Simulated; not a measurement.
**V_N-V_Al (+2) in a 54-atom cell of AlN (F-43m)**

One charge state (+2) of a complex in AlN (F-43m), run in a cell of 54 host atoms with 1 N and 1 Al taken out.

Method: plane-wave PAW DFT, r2SCAN; relaxation and single points of a defect supercell at fixed charge in a uniform background.

## (1) The starting structure

The cell holds 52 atoms: 26 Al and 26 N. Its edges and angles: a = 9.270 Å, b = 9.270 Å, c = 9.270 Å, α = 60.0°, β = 60.0°, γ = 60.0°. It derives from AlN (space group F-43m). Nearest the centre at fractional (0.375, 0.375, 0.542): N12 at 2.38 Å, N24 at 2.38 Å, Al31 at 2.38 Å, Al43 at 2.38 Å, Al27 at 2.38 Å, N28 at 2.38 Å, N10 at 3.23 Å, N16 at 3.23 Å. The cell carries charge +2.

Structure file:

```xyz
52
Lattice="0.0000 6.5546 6.5546 6.5546 0.0000 6.5546 6.5546 6.5546 0.0000" Properties=species:S:1:pos:R:3 pbc="T T T"
Al    0.0000    0.0000    0.0000
N     1.0924    1.0924    1.0924
Al    2.1849    2.1849    0.0000
N     3.2773    3.2773    1.0924
Al    4.3698    4.3698    0.0000
N     5.4622    5.4622    1.0924
Al    2.1849    0.0000    2.1849
N     3.2773    1.0924    3.2773
Al    4.3698    2.1849    2.1849
N     5.4622    3.2773    3.2773
Al    6.5546    4.3698    2.1849
N     7.6471    5.4622    3.2773
Al    4.3698    0.0000    4.3698
N     5.4622    1.0924    5.4622
Al    6.5546    2.1849    4.3698
N     7.6471    3.2773    5.4622
Al    8.7395    4.3698    4.3698
N     9.8320    5.4622    5.4622
Al    0.0000    2.1849    2.1849
N     1.0924    3.2773    3.2773
Al    2.1849    4.3698    2.1849
N     3.2773    5.4622    3.2773
Al    4.3698    6.5546    2.1849
N     5.4622    7.6471    3.2773
Al    2.1849    2.1849    4.3698
N     3.2773    3.2773    5.4622
Al    4.3698    4.3698    4.3698
N     7.6471    7.6471    5.4622
Al    4.3698    2.1849    6.5546
N     5.4622    3.2773    7.6471
Al    6.5546    4.3698    6.5546
N     7.6471    5.4622    7.6471
Al    8.7395    6.5546    6.5546
N     9.8320    7.6471    7.6471
Al    0.0000    4.3698    4.3698
N     1.0924    5.4622    5.4622
Al    2.1849    6.5546    4.3698
N     3.2773    7.6471    5.4622
Al    4.3698    8.7395    4.3698
N     5.4622    9.8320    5.4622
Al    2.1849    4.3698    6.5546
N     3.2773    5.4622    7.6471
Al    4.3698    6.5546    6.5546
N     5.4622    7.6471    7.6471
Al    6.5546    8.7395    6.5546
N     7.6471    9.8320    7.6471
Al    4.3698    4.3698    8.7395
N     5.4622    5.4622    9.8320
Al    6.5546    6.5546    8.7395
N     7.6471    7.6471    9.8320
Al    8.7395    8.7395    8.7395
N     9.8320    9.8320    9.8320
```

Known beforehand: the electronic dielectric constant, 4.64, and the static one, 8.52, computed on the host (DFPT, PBEsol, on the r2SCAN cell), and a cell off the functional's own equilibrium shifts the ionic part.

The cell's shortest repeat is 9.3 Å.

The run is spin-polarised, with the moment locked to 2 μB.

## (2) Geometry, r2SCAN

Random displacements of about 0.05 Å break the site symmetry at the start, so that the relaxation can reach a distorted minimum if there is one. Forces are taken at one point at (¼, ¼, ¼). The cell holds 2 electrons fewer than the neutral one, with a uniform background that keeps it neutral on the whole. The moment is locked at 2 μB to get this spin state; other moments, where tried, are runs of their own.

The input, qp2_M2.relax/input.yaml:

```yaml
crystal:
  lattice:
    - [0.0, 6.55463774, 6.55463774]
    - [6.55463774, 0.0, 6.55463774]
    - [6.55463774, 6.55463774, 0.0]
  atoms:
    - { symbol: Al, position: [0.0, 0.0, 0.0] }
    - { symbol: "N", position: [0.08333333, 0.08333333, 0.08333333] }
    - { symbol: Al, position: [0.0, 0.0, 0.33333333] }
    - { symbol: "N", position: [0.08333333, 0.08333333, 0.41666667] }
    - { symbol: Al, position: [0.0, 0.0, 0.66666667] }
    - { symbol: "N", position: [0.08333333, 0.08333333, 0.75] }
    - { symbol: Al, position: [0.0, 0.33333333, 0.0] }
    - { symbol: "N", position: [0.08333333, 0.41666667, 0.08333333] }
    - { symbol: Al, position: [0.0, 0.33333333, 0.33333333] }
    - { symbol: "N", position: [0.08333333, 0.41666667, 0.41666667] }
    - { symbol: Al, position: [0.0, 0.33333333, 0.66666667] }
    - { symbol: "N", position: [0.08333333, 0.41666667, 0.75] }
    - { symbol: Al, position: [0.0, 0.66666667, 0.0] }
    - { symbol: "N", position: [0.08333333, 0.75, 0.08333333] }
    - { symbol: Al, position: [0.0, 0.66666667, 0.33333333] }
    - { symbol: "N", position: [0.08333333, 0.75, 0.41666667] }
    - { symbol: Al, position: [0.0, 0.66666667, 0.66666667] }
    - { symbol: "N", position: [0.08333333, 0.75, 0.75] }
    - { symbol: Al, position: [0.33333333, 0.0, 0.0] }
    - { symbol: "N", position: [0.41666667, 0.08333333, 0.08333333] }
    - { symbol: Al, position: [0.33333333, 0.0, 0.33333333] }
    - { symbol: "N", position: [0.41666667, 0.08333333, 0.41666667] }
    - { symbol: Al, position: [0.33333333, 0.0, 0.66666667] }
    - { symbol: "N", position: [0.41666667, 0.08333333, 0.75] }
    - { symbol: Al, position: [0.33333333, 0.33333333, 0.0] }
    - { symbol: "N", position: [0.41666667, 0.41666667, 0.08333333] }
    - { symbol: Al, position: [0.33333333, 0.33333333, 0.33333333] }
    - { symbol: "N", position: [0.41666667, 0.41666667, 0.75] }
    - { symbol: Al, position: [0.33333333, 0.66666667, 0.0] }
    - { symbol: "N", position: [0.41666667, 0.75, 0.08333333] }
    - { symbol: Al, position: [0.33333333, 0.66666667, 0.33333333] }
    - { symbol: "N", position: [0.41666667, 0.75, 0.41666667] }
    - { symbol: Al, position: [0.33333333, 0.66666667, 0.66666667] }
    - { symbol: "N", position: [0.41666667, 0.75, 0.75] }
    - { symbol: Al, position: [0.66666667, 0.0, 0.0] }
    - { symbol: "N", position: [0.75, 0.08333333, 0.08333333] }
    - { symbol: Al, position: [0.66666667, 0.0, 0.33333333] }
    - { symbol: "N", position: [0.75, 0.08333333, 0.41666667] }
    - { symbol: Al, position: [0.66666667, 0.0, 0.66666667] }
    - { symbol: "N", position: [0.75, 0.08333333, 0.75] }
    - { symbol: Al, position: [0.66666667, 0.33333333, 0.0] }
    - { symbol: "N", position: [0.75, 0.41666667, 0.08333333] }
    - { symbol: Al, position: [0.66666667, 0.33333333, 0.33333333] }
    - { symbol: "N", position: [0.75, 0.41666667, 0.41666667] }
    - { symbol: Al, position: [0.66666667, 0.33333333, 0.66666667] }
    - { symbol: "N", position: [0.75, 0.41666667, 0.75] }
    - { symbol: Al, position: [0.66666667, 0.66666667, 0.0] }
    - { symbol: "N", position: [0.75, 0.75, 0.08333333] }
    - { symbol: Al, position: [0.66666667, 0.66666667, 0.33333333] }
    - { symbol: "N", position: [0.75, 0.75, 0.41666667] }
    - { symbol: Al, position: [0.66666667, 0.66666667, 0.66666667] }
    - { symbol: "N", position: [0.75, 0.75, 0.75] }
  host:
    repeats: [3, 3, 3]
    atoms:
      - { symbol: Al, position: [0.0, 0.0, 0.0] }
      - { symbol: "N", position: [0.25, 0.25, 0.25] }
total_charge: 2
basis:
  ecutwfc: 500
  xc_grid: 2
hamiltonian:
  xc: r2scan
kpoints:
  mp_grid: { grid: [1, 1, 1], shift: [0.25, 0.25, 0.25] }
magnetization:
  spin_polarized: true
  initial_magnetization: 2
  spin_locking: { lock_magnetization: hard }
scf:
  occupations: { method: fixed }
  max_iter: 60
output:
  forces: true
  charged_corrections:
    epsilon: 4.64
    static_epsilon: 8.52
    defect_position: [0.375, 0.375, 0.541667]
relax:
  f_tol: 0.02
  max_steps: 80
  random_displacement: { amplitude: 0.05, seed: 3568 }
checkpoint:
  write: "../qp2_M2.relax.run"
  compress: false
  write_wavefunctions: true
  write_every: 100000
```

On the command line:

```console
> dft run input.yaml --threads 4 --pin off --max-ram 7536MiB --backend cpu --events-out ev --progress --plain --runs-dir out
```

Numbers of over 12 decimals in the logs are rounded to 6 here.

Log:

```text
[... repeated set-up lines and file paths are left out, and long positions are rounded to six places ...]
Warning: This run holds its total moment fixed (magnetization.spin_locking.lock_magnetization: hard) and mixes its density by anderson or broyden (scf.mixing.algorithm, typed or taken by auto). [...]
Engine: dft, aarch64-unknown-linux-gnu
Pseudopotentials: kind: paw
Pseudopotential: Al, paw, valence charge 3, recommended cutoff 500 eV (meta_gga), Al.paw
Pseudopotential: N, paw, valence charge 5, recommended cutoff 500 eV (meta_gga), N.paw
Functional definition: r2SCAN
  parameter k0 = 0.174
  parameter k1 = 0.065
  parameter a1 = 4.9479
  exchange = r2scan_x(k0 = k0, k1 = k1, a1 = a1)
  correlation = r2scan_c
Crystal: 52 atoms, lattice volume = 563.217 Å³
Basis set: ecut = 500 eV, 14331 PW (Γ), exchange–correlation on 144×144×144 points (8 copies of the dense FFT grid, shifted against one another)
Bands: 156, of which v1, the nominal top of the filled ones, is band 103 counted from 1 (102 counted from 0)
Symmetry: 1 space group operations
k-points: 1
Non-local potential: Al, projectors of the file, l = 0: 2, l = 1: 2, l = 2: 1
Non-local potential: N, projectors of the file, l = 0: 2, l = 1: 2, l = 2: 1
PAW form: soft (Blöchl's): semilocal exchange-correlation on the pseudo side does not see the compensation charge
PAW frozen core: Al, regenerated for the run's functional (the file was generated under x = pbe(κ = 0.804, μ = 0.219515), c = pbe(β = 0.066725))
PAW frozen core: N, regenerated for the run's functional (the file was generated under x = pbe(κ = 0.804, μ = 0.219515), c = pbe(β = 0.066725))
PAW one-centre angular grid: Al, 302 points (default); XC on 160 Gauss nodes
PAW one-centre angular grid: N, 302 points (default); XC on 160 Gauss nodes
Initial density: superposition of atomic densities (chi_scale 0.1, normalization cell, long waves kept (reshape's long-wave potential 0.13 eV rms))
Starting moments: Σ|m| = 2 μB on 52 of 52 sites
Initial wavefunctions: pseudopotential atomic-orbital guess
Functional: x = r2scan, c = r2scan; τ floored in thin density (d = 2e-4 eV/Å³)
SCF iter   1: F=—  HF=-24176.476696 eV  |F-HF|=—  |Δ(HF+E_count)|=         —  Δρ=7.37e-2 (↑7.24e-2 ↓7.37e-2)  dr2=1.53e2  dr2_τ=4.02e0  dr2_m=9.33e-1  M=2.000 μB ∫|m|=2.025 μB  β_m=1.20  ethr=3.10e-3  ⟨swp⟩=5.0  Hψ=1028  notcnv=0  defer=100
preconditioner: auto → Resta (q_TF=auto, 2.307 Å⁻¹)  ε∞=3.3  [insulator: Δε(μ)=1.071 eV  Ē_g=14.932 eV  n_scr=112 (ndim 8)  ℏωp=22.5 eV  f_vac=0.000  ε∞_Penn≈3.3]
spin=Collinear: Resta preconditioning applied to the charge; magnetization (m = ρ↑ − ρ↓) channel mixes plain (no charge-response kernel on spin).
SCF iter   2: F=—  HF=-24146.312755 eV  |F-HF|=—  |Δ(HF+E_count)|=    3.02e1  Δρ=3.65e-2 (↑3.65e-2 ↓3.62e-2)  dr2=4.12e1  dr2_τ=3.66e-1  dr2_m=5.61e-3  M=2.000 μB ∫|m|=2.243 μB  β_m=1.20  ethr=3.10e-3  ⟨swp⟩=3.0  Hψ=548  notcnv=0  defer=101  κ⁻¹=1.0e0(r=1)
SCF iter   3: F=—  HF=-24140.714708 eV  |F-HF|=—  |Δ(HF+E_count)|=    5.60e0  Δρ=1.89e-2 (↑1.85e-2 ↓1.89e-2)  dr2=5.61e0  dr2_τ=5.97e-2  dr2_m=2.01e-2  M=2.000 μB ∫|m|=2.614 μB  β_m=1.20  ethr=3.10e-3  ⟨swp⟩=3.0  Hψ=490  notcnv=0  defer=101  κ⁻¹=9.0e-2(r=2)
SCF iter   4: F=—  HF=-24141.100923 eV  |F-HF|=—  |Δ(HF+E_count)|=   3.86e-1  Δρ=1.37e-2 (↑1.35e-2 ↓1.37e-2)  dr2=2.33e0  dr2_τ=3.61e-2  dr2_m=1.74e-2  M=2.000 μB ∫|m|=3.072 μB  β_m=1.20  ethr=2.72e-3  ⟨swp⟩=2.0  Hψ=320  notcnv=0  defer=101  κ⁻¹=1.8e-2(r=3)
SCF iter   5: F=—  HF=-24141.433240 eV  |F-HF|=—  |Δ(HF+E_count)|=   3.32e-1  Δρ=7.37e-3 (↑6.71e-3 ↓7.37e-3)  dr2=8.16e-1  dr2_τ=1.23e-2  dr2_m=7.47e-3  M=2.000 μB ∫|m|=3.897 μB  β_m=1.20  ethr=1.13e-3  ⟨swp⟩=2.5  Hψ=433  notcnv=0  defer=102  κ⁻¹=7.4e-3(r=4)
SCF iter   6: F=—  HF=-24141.325077 eV  |F-HF|=—  |Δ(HF+E_count)|=   1.08e-1  Δρ=2.86e-3 (↑2.86e-3 ↓1.91e-3)  dr2=1.35e-1  dr2_τ=3.35e-2  dr2_m=1.30e-2  M=2.000 μB ∫|m|=4.162 μB  β_m=1.20  ethr=3.96e-4  ⟨swp⟩=3.0  Hψ=410  notcnv=0  defer=101  κ⁻¹=1.1e-3(r=5)
SCF iter   7: F=—  HF=-24141.517520 eV  |F-HF|=—  |Δ(HF+E_count)|=   1.92e-1  Δρ=7.38e-3 (↑1.37e-3 ↓7.38e-3)  dr2=7.05e-1  dr2_τ=7.83e-3  dr2_m=7.14e-2  M=2.000 μB ∫|m|=4.102 μB  β_m=1.20  ethr=6.57e-5  ⟨swp⟩=3.5  Hψ=496  notcnv=0  defer=102  κ⁻¹=1.0e-3(r=6)
SCF iter   8: F=—  HF=-24141.539227 eV  |F-HF|=—  |Δ(HF+E_count)|=   2.17e-2  Δρ=7.32e-3 (↑1.17e-3 ↓7.32e-3)  dr2=7.64e-1  dr2_τ=7.09e-3  dr2_m=6.23e-2  M=2.000 μB ∫|m|=4.103 μB  β_m=1.20  ethr=6.57e-5  ⟨swp⟩=2.0  Hψ=300  notcnv=0  defer=102  κ⁻¹=4.1e-5(r=7)
SCF iter   9: F=—  HF=-24141.533494 eV  |F-HF|=—  |Δ(HF+E_count)|=   5.73e-3  Δρ=6.22e-3 (↑1.18e-3 ↓6.22e-3)  dr2=5.97e-1  dr2_τ=4.96e-3  dr2_m=4.24e-2  M=2.000 μB ∫|m|=4.099 μB  β_m=1.20  ethr=6.57e-5  ⟨swp⟩=2.0  Hψ=341  notcnv=0  defer=102  κ⁻¹=3.3e-5(r=8)
SCF iter  10: F=—  HF=-24141.514805 eV  |F-HF|=—  |Δ(HF+E_count)|=   1.87e-2  Δρ=4.91e-3 (↑1.06e-3 ↓4.91e-3)  dr2=3.79e-1  dr2_τ=3.04e-3  dr2_m=2.62e-2  M=2.000 μB ∫|m|=4.095 μB  β_m=1.20  ethr=6.57e-5  ⟨swp⟩=2.0  Hψ=261  notcnv=0  defer=102  κ⁻¹=3.2e-5(r=8)
[...]
relax step   7: F+E_penalty+E_count = -24144.91128334 eV  Δ(F+E_penalty+E_count) = +5.069e-4 eV  max|allowed force component| = 5.670e-2 eV/Å  Δτ_max = 0.0193 Å  (10 SCF iters, rejected (line search))
[...]
relax step   8: F+E_penalty+E_count = -24144.91252253 eV  Δ(F+E_penalty+E_count) = -7.323e-4 eV  max|allowed force component| = 6.280e-3 eV/Å  Δτ_max = 0.0071 Å  (9 SCF iters, accepted)
NSCF: frozen V_eff on 1 k-points
the band table was solved once a step of the walk had ended and its energy, with any forces and stress, was formed, with the checks that follow a solve (1875 applications of the Hamiltonian). They found nothing against the state; [...]
iter 1 solved again at ethr=2.26e-11 eV; its pass at ethr=3.10e-3 eV (dr2=4.66e-8 eV) is discarded
SCF iter   1: F=—  HF=-24144.912522 eV  |F-HF|=—  |Δ(HF+E_count)|=         —  Δρ=2.07e-6 (↑1.89e-6 ↓2.07e-6)  dr2=4.66e-8  dr2_τ=8.61e-10  dr2_m=1.20e-9  M=2.000 μB ∫|m|=2.289 μB  β_m=1.20  ethr=2.26e-11  ⟨swp⟩=1.0  Hψ=870  notcnv=0
SCF iter   2: F=-24144.912523 eV  HF=-24144.912523 eV  |F-HF|=2.96e-8  |Δ(HF+E_count)|=   2.61e-8  Δρ=1.45e-6 (↑1.41e-6 ↓1.45e-6)  dr2=2.61e-8  dr2_τ=3.62e-10  dr2_m=8.28e-11  M=2.000 μB ∫|m|=2.289 μB  ethr=2.26e-11  ⟨swp⟩=3.0  Hψ=662  notcnv=0
SCF 9 converged in 2 iterations: F = -24144.912523 eV  dr2 = 2.61e-8
NSCF: frozen V_eff on 1 k-points
the band table was solved once a step of the walk had ended and its energy, with any forces and stress, was formed, with the checks that follow a solve (1277 applications of the Hamiltonian). They found nothing against the state; [...]
SCF converged after 2 iterations
Stability not checked: this state was not tested for a lower state beside it, because the mixer in use, unlike msr1, does not test its closes by its own steps (another_mixer; see scf.mixing.algorithm and scf.lower_state_search)
Magnetization: 2.0000 μB (104.0000 up, 102.0000 down)
Absolute magnetization: 2.2941 μB (∫|ρ↑−ρ↓|, with the PAW one-centre terms)
Spin contamination: 0.0291 ħ² per cell (⟨S²⟩ above its minimum at these occupations)
Per-site moments (μB) at R_I (Å): [(2.630691797687184e-5, 0.778194), (-0.00156266, 0.773455), (-0.000176792, 0.773455), [... 49 left out ...]
Free energy (F): -24144.912523 eV
Harris-Foulkes:  -24144.912523 eV  (|F-HF|=2.96e-8)
Internal energy: -24144.912523 eV  (E = F + TS)
E sigma→0 (E₀):  -24144.912523 eV
Fermi energy:    6.707059 (↑ 6.429834, ↓ 6.707059) eV
--- Per-component energies (eV) ---
  E_band       = 199.172130
  E_kinetic    = 4147.860507
  E_local      = -6464.416819  (includes V_loc(G=0)·N_el)
  E_nonlocal   = 1412.223183
  E_hartree    = 2307.545492
  E_xc         = -2547.023477
  E_vxc        = -3065.284736  (∫ρ·V_xc dr)
  E_paw        = -15663.857025  (= ΣΔE_a)
  E_vpaw       = -611.288452  (= ΣTr[D̂ρ^β])
  E_aug_tail   = 0.000428  (compensation charges beyond the density's cutoff)
  E_vtau       = 164.986572  (kinetic-family band-sum trace: ∫τ·v_τ [+ j·A + Jᵃ·Aᵃ] dr)
  E_ewald      = -7334.913322
  E_core_change = -2.331488  (= ΣΔE_core)
  E_smearing   = -0.000000  (= −TS)
  E_closure    = -0.000000  (closes the sum)
  E_deformation_potential = 33.122371  (in the stress; not in F)
  Σ components = -24144.912523   (vs F -24144.912523, Δ=0.00e0)
--- Forces (eV/Å), atoms counted from 1 ---
  atom   1  Al     0.00051053     0.00167184    -0.00218774
  atom   2  N      0.00074861     0.00221240     0.00172981
  [... 7 atoms left out ...]
  atom  10  N     -0.00111401    -0.00147011    -0.00081831
  atom  11  Al     0.00018446     0.00480896     0.00095194
  atom  12  N      0.00067349     0.00095747    -0.00037906
  [... 9 atoms left out ...]
  atom  22  N     -0.00104411     0.00021276    -0.00109114
  atom  23  Al     0.00224848     0.00104283     0.00100394
  atom  24  N     -0.00069644     0.00196306    -0.00097570
  [... 2 atoms left out ...]
  atom  27  Al     0.00062729     0.00184804     0.00125210
  atom  28  N      0.00323410     0.00303884    -0.00101753
  [... 2 atoms left out ...]
  atom  31  Al     0.00046544     0.00234069     0.00023844
  [... 11 atoms left out ...]
  atom  43  Al     0.00109057     0.00207794    -0.00046153
  [... 9 atoms left out ...]
  max |Σ_I F_I| component: 9.07e-2 eV/Å
--- Charged-cell corrections in eV (Makov–Payne, q = +2.000 e, ε = 8.520) ---
  F (periodic)     = -24144.912523  (uncorrected; the corrections below are reported, never added to it)
  E_corr1          = +1.182197  (monopole, q²α_M/2εL)
  F Makov-Payne    = -24143.730326  (F + E_corr1; no measured alignment; for a localised charge, not one spread in a band: unchecked)
  no potential alignment in this run, which stands beside a crystal: run the host's input off dft write-host-input, and read the two finished runs by dft place-levels (neither reads a slab, a wire or a sheet, whose cell leaves a vacuum)
--- Band table (eV) ---
  k-point 0 ↑: bands = ["-9.4193", "-8.7515", "-8.4831", "-8.3318", [... 148 left out ...] "17.5948", "17.6557", "17.6598", "17.9525"]
  k-point 0 ↓: bands = ["-9.3742", "-8.7105", "-8.4708", "-8.2912", [... 148 left out ...] "17.6681", "17.6984", "17.7149", "18.0235"]
--- Relaxed structure (8 steps of the walk, 7 accepted, 0 SCFs on fresh bases) ---
  F+E_penalty+E_count = -24144.91252253 eV   max|allowed force component| = 6.280e-3 eV/Å
  atoms:
    - { symbol: Al, position: [0.000402, -0.000577, -0.000237] }
    - { symbol: N, position: [0.083684, 0.082752, 0.085295] }
    [... 7 atoms left out ...]
    - { symbol: N, position: [0.083109, 0.417080, 0.418396] }
    - { symbol: Al, position: [0.000451, 0.329914, 0.669500] }
    - { symbol: N, position: [0.059403, 0.425946, 0.757006] }
    [... 9 atoms left out ...]
    - { symbol: N, position: [0.418059, 0.082152, 0.418372] }
    - { symbol: Al, position: [0.330830, -0.000453, 0.669499] }
    - { symbol: N, position: [0.426806, 0.058648, 0.756926] }
    [... 2 atoms left out ...]
    - { symbol: Al, position: [0.317517, 0.316562, 0.320225] }
    - { symbol: N, position: [0.427829, 0.426919, 0.758982] }
    [... 2 atoms left out ...]
    - { symbol: Al, position: [0.317953, 0.712629, 0.319369] }
    [... 11 atoms left out ...]
    - { symbol: Al, position: [0.713534, 0.316999, 0.319433] }
    [... 9 atoms left out ...]
```

The job ended after 3.5 min (4 threads of Arm Neoverse V1, shared host; peak memory 1.7 GiB; 14 min of CPU time).

Step by step:

| step | energy less that of the first step (eV) | largest force component (eV/Å) |
| --- | --- | --- |
| 1 | 0.0000 | 2.0342 |
| 2 | -2.2456 | 1.1206 |
| 3 | -3.2401 | 0.5389 |
| 4 | -3.3287 | 0.4026 |
| 5 | -3.4009 | 0.1306 |
| 6 | -3.4045 | 0.0462 |
| 7 | -3.4040 | 0.0567 |
| 8 | -3.4053 | 0.0063 |

Relaxation step 7 was tried and not accepted.

The atoms that moved most (Å, from the sites as typed, ahead of the random displacement, the mean shift of all atoms taken out):

| atom | dx | dy | dz | length |
| --- | --- | --- | --- | --- |
| Al27 | -0.198 | -0.198 | -0.217 | 0.354 |
| Al31 | 0.208 | -0.200 | 0.197 | 0.349 |
| Al43 | -0.200 | 0.208 | 0.196 | 0.349 |
| N28 | 0.124 | 0.124 | 0.137 | 0.223 |
| N12 | 0.105 | -0.119 | -0.100 | 0.187 |
| N24 | -0.118 | 0.104 | -0.099 | 0.186 |
| Al19 | 0.015 | -0.032 | 0.027 | 0.044 |
| Al25 | -0.023 | -0.023 | -0.030 | 0.044 |

The largest force component ends at 0.0063 eV/Å, within the tolerance of 0.02 eV/Å. The energy fell by 3.41 eV, counted from the randomly displaced start.

Neighbours of the ideal centre at the end:

| atom | distance (Å) |
| --- | --- |
| N12 | 2.547 |
| N24 | 2.552 |
| N28 | 2.592 |
| Al27 | 2.699 |
| Al31 | 2.703 |
| Al43 | 2.709 |
| N10 | 3.220 |
| N22 | 3.225 |
| N16 | 3.227 |
| N32 | 3.232 |
| N38 | 3.235 |
| Al17 | 3.236 |
| N44 | 3.236 |
| Al11 | 3.236 |
| Al23 | 3.240 |
| Al39 | 3.244 |

[end of part 1 of 2]

[Logs are printed without paths, hosts, clocks, repeated set-up lines and the standing remarks that a program may print on its own settings, such as how far it seeks lower states.]

[Hosts, paths, dates, database ids (printed as entryN), source tags and the programs' standing remarks are cut or masked in the printed files.]

[A defect's name tells the site on which it was built; relaxed atoms can leave that site.]

[For some hosts the program warned that the k-mesh of the response run may be too coarse for force constants and the static dielectric constant; such warnings are not shown here.]
